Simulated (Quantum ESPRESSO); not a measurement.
# BP (F-43m): modes at Γ and the response to a field, part 2 of 2

Aim: the zone-centre modes of BP (F-43m).

Quantum ESPRESSO 7.5; DFT LDA, scalar-relativistic, plane waves, GBRV ultrasoft pseudopotentials.

So far. Step 2 (A probe with smearing): A gap of 1.3 eV opens on this mesh, so the crystal is taken as an insulator; the start stands at -4.8 GPa. Step 4 (Self-consistent run for the response): The cell stands at 0.02 GPa, close enough for phonons. The relaxed cell has a = 4.493 Å (conventional setting).

### Step 5. Linear response at Γ

At q = 0 one unit cell holds all displacements; symmetry groups them into irreducible representations that are solved one by one. The response to a field gives ε∞ and the Born charges, which polar modes need.

Input file ph.in:

```
phonons
&INPUTPH
  prefix = 'x'
  outdir = './tmp'
  fildyn = 'g.dyn'
  tr2_ph = 1.0d-18
  epsil  = .true.
/
0.000000000000 0.000000000000 0.000000000000
```

On the command line:

```console
> OMP_NUM_THREADS=1 mpirun -n 4 ph.x -nk 4 -in ph.in > ph.out
```

What it wrote:

```text
[banners, grids, parts of the stress and lines that vanish by symmetry left out]
[banner, memory and clock lines left out]
Program PHONON v.7.5

     ./tmp/x.save/

     IMPORTANT: XC functional enforced from input :
     Exchange-correlation= PZ
                           (   1   1   0   0   0   0   0)
     Any further DFT definition will be discarded
     Please, verify this is what you really want

     G-vector sticks info

     Reading collected, re-writing distributed wavefunctions in ./tmp/

     Number and degeneracy of irreps per q-point
       N         xq(1)         xq(2)         xq(3)   N irreps
       1   0.000000000   0.000000000   0.000000000       2
        3   3

     Calculation of q =    0.0000000   0.0000000   0.0000000

     phonons

     bravais-lattice index     =            2
     lattice parameter (alat)  =       8.4903  a.u.
     unit-cell volume          =     153.0037 (a.u.)^3
     number of atoms/cell      =            2
     number of atomic types    =            2
     kinetic-energy cut-off    =      50.0000  Ry
     charge density cut-off    =     400.0000  Ry
     convergence threshold     =      1.0E-18
     beta                      =       0.7000
     number of iterations used =            4
     Exchange-correlation= PZ
                           (   1   1   0   0   0   0   0)

     celldm(1)=    8.49025  celldm(2)=    0.00000  celldm(3)=    0.00000
     celldm(4)=    0.00000  celldm(5)=    0.00000  celldm(6)=    0.00000

     crystal axes: (cart. coord. in units of alat)
               a(1) = ( -0.5000  0.0000  0.5000 )
               a(2) = (  0.0000  0.5000  0.5000 )
               a(3) = ( -0.5000  0.5000  0.0000 )

     reciprocal axes: (cart. coord. in units 2 pi/alat)
               b(1) = ( -1.0000 -1.0000  1.0000 )
               b(2) = (  1.0000  1.0000  1.0000 )
               b(3) = ( -1.0000  1.0000 -1.0000 )

     Atoms inside the unit cell:

     Cartesian axes

     site n.  atom      mass           positions (alat units)
        1  B      10.8100   tau(    1) = (    0.00000    0.00000    0.00000  )
        2  P      30.9738   tau(    2) = (   -0.25000    0.25000    0.25000  )

     Computing dynamical matrix for
                    q = (   0.0000000   0.0000000   0.0000000 )

     25 Sym.Ops. (with q -> -q+G )

     G cutoff =  730.3675  (  20539 G-vectors)     FFT grid: ( 40, 40, 40)
     G cutoff =  365.1838  (   7391 G-vectors)  smooth grid: ( 27, 27, 27)
     number of k points=    72
                       cart. coord. in units 2pi/alat
        k(    1) = (   0.0000000   0.0000000   0.0000000), wk =   0.0011574
        k(    2) = (  -0.0833333   0.0833333  -0.0833333), wk =   0.0092593
        k(    3) = (  -0.1666667   0.1666667  -0.1666667), wk =   0.0092593
        [... further k-points left out ...]

     PseudoPot. # 1 for B  read from file:
     ./pseudo/B.upf
     Pseudo is Ultrasoft + core correction, Zval =  3.0
     Using radial grid of  781 points,  4 beta functions with:
                l(1) =   0
                l(2) =   0
                l(3) =   1
                l(4) =   1
     Q(r) pseudized with  8 coefficients,  rinner =    1.100   1.100   1.100

     PseudoPot. # 2 for P  read from file:
     ./pseudo/P.upf
     Pseudo is Ultrasoft + core correction, Zval =  5.0
     Using radial grid of  903 points,  6 beta functions with:
                l(1) =   0
                l(2) =   0
                l(3) =   1
                l(4) =   1
                l(5) =   2
                l(6) =   2
     Q(r) pseudized with  8 coefficients,  rinner =    1.300   1.300   1.300
                                                       1.300   1.300

     Mode symmetry, T_d (-43m)  point group:

     Electric field:
     Dielectric constant
     Born effective charges as d Force / d E

     Atomic displacements:
     There are    2 irreducible representations

     Representation     1      3 modes -  To be done

     Representation     2      3 modes -  To be done

     Alpha used in Ewald sum =   2.8000

     Electric Fields Calculation

      iter #   1   av.it.:   5.6
      thresh= 1.000E-02 alpha_mix =  0.700 |ddv_scf|^2 =  4.172E-08

      iter #   2   av.it.:  13.8
      thresh= 2.043E-05 alpha_mix =  0.700 |ddv_scf|^2 =  6.734E-10

      iter #   3   av.it.:  13.5
      thresh= 2.595E-06 alpha_mix =  0.700 |ddv_scf|^2 =  1.746E-11

      iter #   4   av.it.:  13.8
      thresh= 4.179E-07 alpha_mix =  0.700 |ddv_scf|^2 =  5.633E-14

      iter #   5   av.it.:  12.2
      thresh= 2.373E-08 alpha_mix =  0.700 |ddv_scf|^2 =  3.130E-15

      iter #   6   av.it.:  13.0
      thresh= 5.595E-09 alpha_mix =  0.700 |ddv_scf|^2 =  1.009E-17

      iter #   7   av.it.:  13.4
      thresh= 3.176E-10 alpha_mix =  0.700 |ddv_scf|^2 =  2.039E-19

     End of electric fields calculation

          Dielectric constant in cartesian axis

          (       9.213983815      -0.000000000       0.000000000 )
          (      -0.000000000       9.213983815      -0.000000000 )
          (       0.000000000      -0.000000000       9.213983815 )

          Effective charges (d Force / dE) in cartesian axis without acoustic sum rule applied (asr)

           atom    1  B     Mean Z*:       -0.63025
      Ex  (       -0.63025        0.00000       -0.00000 )
      Ey  (        0.00000       -0.63025       -0.00000 )
      Ez  (        0.00000        0.00000       -0.63025 )
           atom    2  P     Mean Z*:        0.62618
      Ex  (        0.62618       -0.00000       -0.00000 )
      Ey  (       -0.00000        0.62618        0.00000 )
      Ez  (       -0.00000        0.00000        0.62618 )

          Effective charges Sum: Mean:       -0.00408
             -0.00408       -0.00000        0.00000
             -0.00000       -0.00408        0.00000
             -0.00000        0.00000       -0.00408

          Effective charges (d Force / dE) in cartesian axis with asr applied:
           atom    1  B     Mean Z*:       -0.62821
      E*x (       -0.62821        0.00000        0.00000 )
      E*y (        0.00000       -0.62821       -0.00000 )
      E*z (        0.00000        0.00000       -0.62821 )
           atom    2  P     Mean Z*:        0.62821
      E*x (        0.62821       -0.00000       -0.00000 )
      E*y (       -0.00000        0.62821        0.00000 )
      E*z (       -0.00000        0.00000        0.62821 )

     Representation #   1 modes #   1   2   3

     Self-consistent Calculation

      iter #   1   av.it.:   6.6
      thresh= 1.000E-02 alpha_mix =  0.700 |ddv_scf|^2 =  2.861E-08

      iter #   2   av.it.:  14.1
      thresh= 1.692E-05 alpha_mix =  0.700 |ddv_scf|^2 =  1.063E-09

      iter #   3   av.it.:  13.7
      thresh= 3.260E-06 alpha_mix =  0.700 |ddv_scf|^2 =  6.616E-11

      iter #   4   av.it.:  13.7
      thresh= 8.134E-07 alpha_mix =  0.700 |ddv_scf|^2 =  1.021E-13

      iter #   5   av.it.:  13.9
      thresh= 3.195E-08 alpha_mix =  0.700 |ddv_scf|^2 =  4.193E-15

      iter #   6   av.it.:  14.0
      thresh= 6.475E-09 alpha_mix =  0.700 |ddv_scf|^2 =  1.345E-17

      iter #   7   av.it.:  14.0
      thresh= 3.668E-10 alpha_mix =  0.700 |ddv_scf|^2 =  5.438E-19

     End of self-consistent calculation

     Convergence has been achieved

     Representation #   2 modes #   4   5   6

     Self-consistent Calculation

      iter #   1   av.it.:   5.9
      thresh= 1.000E-02 alpha_mix =  0.700 |ddv_scf|^2 =  3.143E-08

      iter #   2   av.it.:  13.8
      thresh= 1.773E-05 alpha_mix =  0.700 |ddv_scf|^2 =  5.196E-10

      iter #   3   av.it.:  13.6
      thresh= 2.279E-06 alpha_mix =  0.700 |ddv_scf|^2 =  3.992E-11

      iter #   4   av.it.:  12.8
      thresh= 6.318E-07 alpha_mix =  0.700 |ddv_scf|^2 =  5.635E-14

      iter #   5   av.it.:  14.3
      thresh= 2.374E-08 alpha_mix =  0.700 |ddv_scf|^2 =  1.780E-15

      iter #   6   av.it.:  14.4
      thresh= 4.219E-09 alpha_mix =  0.700 |ddv_scf|^2 =  7.431E-18

      iter #   7   av.it.:  13.9
      thresh= 2.726E-10 alpha_mix =  0.700 |ddv_scf|^2 =  3.531E-19

     End of self-consistent calculation

     Convergence has been achieved

     Number of q in the star =    1
     List of q in the star:
          1   0.000000000   0.000000000   0.000000000

          Dielectric constant in cartesian axis

          (       9.213983815      -0.000000000       0.000000000 )
          (      -0.000000000       9.213983815      -0.000000000 )
          (       0.000000000      -0.000000000       9.213983815 )

          Effective charges (d Force / dE) in cartesian axis without acoustic sum rule applied (asr)

           atom    1  B     Mean Z*:       -0.63025
      Ex  (       -0.63025        0.00000       -0.00000 )
      Ey  (        0.00000       -0.63025       -0.00000 )
      Ez  (        0.00000        0.00000       -0.63025 )
           atom    2  P     Mean Z*:        0.62618
      Ex  (        0.62618       -0.00000       -0.00000 )
      Ey  (       -0.00000        0.62618        0.00000 )
      Ez  (       -0.00000        0.00000        0.62618 )

          Effective charges Sum: Mean:       -0.00408
             -0.00408       -0.00000        0.00000
             -0.00000       -0.00408        0.00000
             -0.00000        0.00000       -0.00408

          Effective charges (d Force / dE) in cartesian axis with asr applied:
           atom    1  B     Mean Z*:       -0.62821
      E*x (       -0.62821        0.00000        0.00000 )
      E*y (        0.00000       -0.62821       -0.00000 )
      E*z (        0.00000        0.00000       -0.62821 )
           atom    2  P     Mean Z*:        0.62821
      E*x (        0.62821       -0.00000       -0.00000 )
      E*y (       -0.00000        0.62821        0.00000 )
      E*z (       -0.00000        0.00000        0.62821 )

     Diagonalizing the dynamical matrix

     q = (    0.000000000   0.000000000   0.000000000 )

 **************************************************************************
     freq (    1) =      -0.210983 [THz] =      -7.037640 [cm-1]
     freq (    2) =      -0.210983 [THz] =      -7.037640 [cm-1]
     freq (    3) =      -0.210983 [THz] =      -7.037640 [cm-1]
     freq (    4) =      24.601761 [THz] =     820.626421 [cm-1]
     freq (    5) =      24.601761 [THz] =     820.626421 [cm-1]
     freq (    6) =      24.601761 [THz] =     820.626421 [cm-1]
 **************************************************************************

     Mode symmetry, T_d (-43m)  point group:

     freq (   1-   3) =         -7.0  [cm-1]   --> T_2  G_15 P_4   I+R
     freq (   4-   6) =        820.6  [cm-1]   --> T_2  G_15 P_4   I+R
```

Run time: 37 s. Hardware: 4 MPI ranks of Arm Neoverse V2, shared host.

This step gave:

```yaml
miss_of_the_charge_sum_rule: 0.004070 e
largest_acoustic_frequency_at_the_zone_centre_before_the_sum_rule: -7.04 cm⁻¹
highest_optical_zone_centre_mode_no_lo_to_term: 820.6 cm⁻¹
lowest_optical_zone_centre_mode: 820.6 cm⁻¹
mean_high_frequency_dielectric_constant: 9.214
largest_born_charge_in_size_third_of_the_trace: 0.6302 e
```

Born charge (rows field, columns displacement), before the sum rule (e), principal values of the symmetric part by kind of site:

| atom | atoms with these values | low | middle | high | mean |
| --- | --- | --- | --- | --- | --- |
| B1 | 1 | -0.6302 | -0.6302 | -0.6302 | -0.6302 |
| P2 | 1 | 0.6262 | 0.6262 | 0.6262 | 0.6262 |

In full for B1:

```
-0.6302  0.0000  0.0000
 0.0000 -0.6302  0.0000
 0.0000  0.0000 -0.6302
```

High-frequency dielectric tensor:

```
9.21 0.00 0.00
0.00 9.21 0.00
0.00 0.00 9.21
```

The acoustic modes at Γ come out as far as 7.0 cm⁻¹ from zero, where they should vanish, a small numerical error; the Born charges miss their sum rule by 0.0041 e, which is good.

### Step 6. Modes with the sum rule

A rigid shift of the crystal must cost nothing, but grids and finite bases break this; the acoustic sum rule is imposed before the matrix is diagonalised again. With Born charges the intensities follow, and the static dielectric tensor.

Input file dynmat.in:

```
&INPUT
  fildyn = 'g.dyn'
  asr    = 'simple'
  fileig = 'dynmat.eig'
  lperm  = .true.
/
```

On the command line:

```console
> dynmat.x -in dynmat.in > dynmat.out
```

What it wrote:

```text
[banner, memory and clock lines left out]
Program DYNMAT v.7.5

     Reading Dynamical Matrix from file g.dyn
     ...Force constants read
     ...epsilon and Z* read
     A direction for q was not specified:TO-LO splitting will be absent

     Polarizability (A^3 units)
     multiply by 0.267523 for Clausius-Mossotti correction
        14.820033   -0.000000    0.000000
        -0.000000   14.820033   -0.000000
         0.000000   -0.000000   14.820033

     IR activities are in (D/A)^2/amu units

# mode   [cm-1]    [THz]      IR
    1     -0.00   -0.0000    0.0000
    2      0.00    0.0000    0.0000
    3      0.00    0.0000    0.0000
    4    820.68   24.6034    1.1362
    5    820.68   24.6034    1.1362
    6    820.68   24.6034    1.1362

Electronic dielectric permittivity tensor (relative, adimensional)
         9.213984   -0.000000    0.000000
        -0.000000    9.213984   -0.000000
         0.000000   -0.000000    9.213984

 ... with zone-center polar mode contributions
         9.372681    0.000000    0.000000
         0.000000    9.372681    0.000000
         0.000000    0.000000    9.372681
```

Elapsed: 0.46 s, on 1 thread.

This step gave:

```
highest optical zone-centre mode (no LO-TO term) : 820.7 cm⁻¹
lowest optical zone-centre mode                  : 820.7 cm⁻¹
mean static dielectric constant                  : 9.373
```

Unit eigenvectors of the mass-weighted matrix after the sum rule; no LO-TO term. Modes at Γ, with each element's share of the kinetic energy:

| mode | frequency (cm⁻¹) | symmetry | B % | P % |
| --- | --- | --- | --- | --- |
| 1 | 0.0 | acoustic | 26 | 74 |
| 2 | 0.0 | acoustic | 26 | 74 |
| 3 | 0.0 | acoustic | 26 | 74 |
| 4 | 820.7 | T2 | 74 | 26 |
| 5 | 820.7 | T2 | 74 | 26 |
| 6 | 820.7 | T2 | 74 | 26 |

Displacements in mode 5 (820.7 cm⁻¹), the largest set to 1:
```
B1   0.00  0.00  1.00
P2   0.00  0.00 -0.35
```

Degenerate modes summed, no LO-TO term. Infrared lines, with heights relative to the strongest:

| position (cm⁻¹) | lines merged | label | IR intensity, relative |
| --- | --- | --- | --- |
| 821 | 3 | T2 | 100 |

Static dielectric tensor (ions relaxed, fixed cell):

```
9.37 0.00 0.00
0.00 9.37 0.00
0.00 0.00 9.37
```

The rule moves no optical mode by more than 0.1 cm⁻¹.

### Step 7. Modes along a direction of q (1 0 0)

A longitudinal polar mode sets up a macroscopic field that stiffens it; the term hangs on the direction from which q goes to zero.

Input file dynmat.in:

```
&INPUT
  fildyn = 'g.dyn'
  asr    = 'simple'
  fileig = 'dynmat.eig'
  q(1)   = 1.0
  q(2)   = 0.0
  q(3)   = 0.0
/
```

On the command line:

```console
> dynmat.x -in dynmat.in > dynmat.out
```

What it wrote:

```text
[banner, memory and clock lines left out]
Program DYNMAT v.7.5

     Reading Dynamical Matrix from file g.dyn
     ...Force constants read
     ...epsilon and Z* read

     Polarizability (A^3 units)
     multiply by 0.267523 for Clausius-Mossotti correction
        14.820033   -0.000000    0.000000
        -0.000000   14.820033   -0.000000
         0.000000   -0.000000   14.820033

     IR activities are in (D/A)^2/amu units

# mode   [cm-1]    [THz]      IR
    1     -0.00   -0.0000    0.0000
    2      0.00    0.0000    0.0000
    3      0.00    0.0000    0.0000
    4    820.68   24.6034    1.1362
    5    820.68   24.6034    1.1362
    6    827.72   24.8144    1.1362
```

Run time: 0.46 s. Hardware: 1 thread.

Read from the output:

* highest mode moved by the LO-TO term: 827.7 cm⁻¹

Zone-centre frequencies as printed; negative means imaginary. Modes:

| mode | frequency (cm⁻¹) |
| --- | --- |
| 1 | 0 |
| 2 | 0 |
| 3 | 0 |
| 4 | 820.7 |
| 5 | 820.7 |
| 6 | 827.7 |

The field moves one mode, from 821 to 828 cm⁻¹; the others stay.

### Step 8. What came out

```
space group after relaxation                                           : F-43m
volume per atom                                                        : 11.3 Å³
gap on the k-mesh                                                      : 1.14 eV
highest optical zone-centre mode (no LO-TO term)                       : 820.7 cm⁻¹
highest mode moved by the LO-TO term                                   : 827.7 cm⁻¹
mean high-frequency dielectric constant                                : 9.21
largest Born charge in size (third of the trace)                       : 0.630 e
mean static dielectric constant                                        : 9.37
imaginary optical modes at the zone centre (no q mesh in this session) : none
```

What this shows: At the LDA level the optical modes of BP (F-43m) at the zone centre (no LO-TO term) lie at 821 cm⁻¹. Along the directions run, the highest mode that the macroscopic field moves lies at 828 cm⁻¹. Lattice motion raises the mean dielectric constant from 9.214 to 9.373. The Lyddane-Sachs-Teller relation holds: (ωLO/ωTO)² is 1.02 and ε₀/ε∞ is 1.02. These are harmonic frequencies at zero temperature: anharmonic shifts and linewidths and thermal expansion are left out.

Computed beside measured:

| quantity | measured | LDA GBRV ultrasoft, Quantum ESPRESSO |
| --- | --- | --- |
| lattice constant a (Å) | 4.5383 | 4.493 (-1.0 %) |
| Raman mode, TO at Gamma (T2), ambient … (cm⁻¹) | 794 | 821 (+3.4 %) |

Measured values from arxiv:1906.04101 (2019) and arxiv:1505.05714 (2015).

Verdict: The lattice constant a is off by -1.0 %: fair agreement. The Raman mode is off by +3.4 %: fair agreement. The grades are ours: good and fair within 0.7 and 1.5 % for the lattice constant a and 3 and 7 % for the Raman mode. Zero-point motion and thermal expansion (measured at up to 300 K) are not in the computed lattice constants and Raman mode.

[Host names and launcher messages were left out of these logs when they were recorded.]

[Logs are printed without paths, hosts, clocks, repeated set-up lines and the standing remarks that a program may print on its own settings, such as how far it seeks lower states.]

[Hosts, paths, dates, database ids (printed as entryN), source tags and the programs' standing remarks are cut or masked in the printed files.]
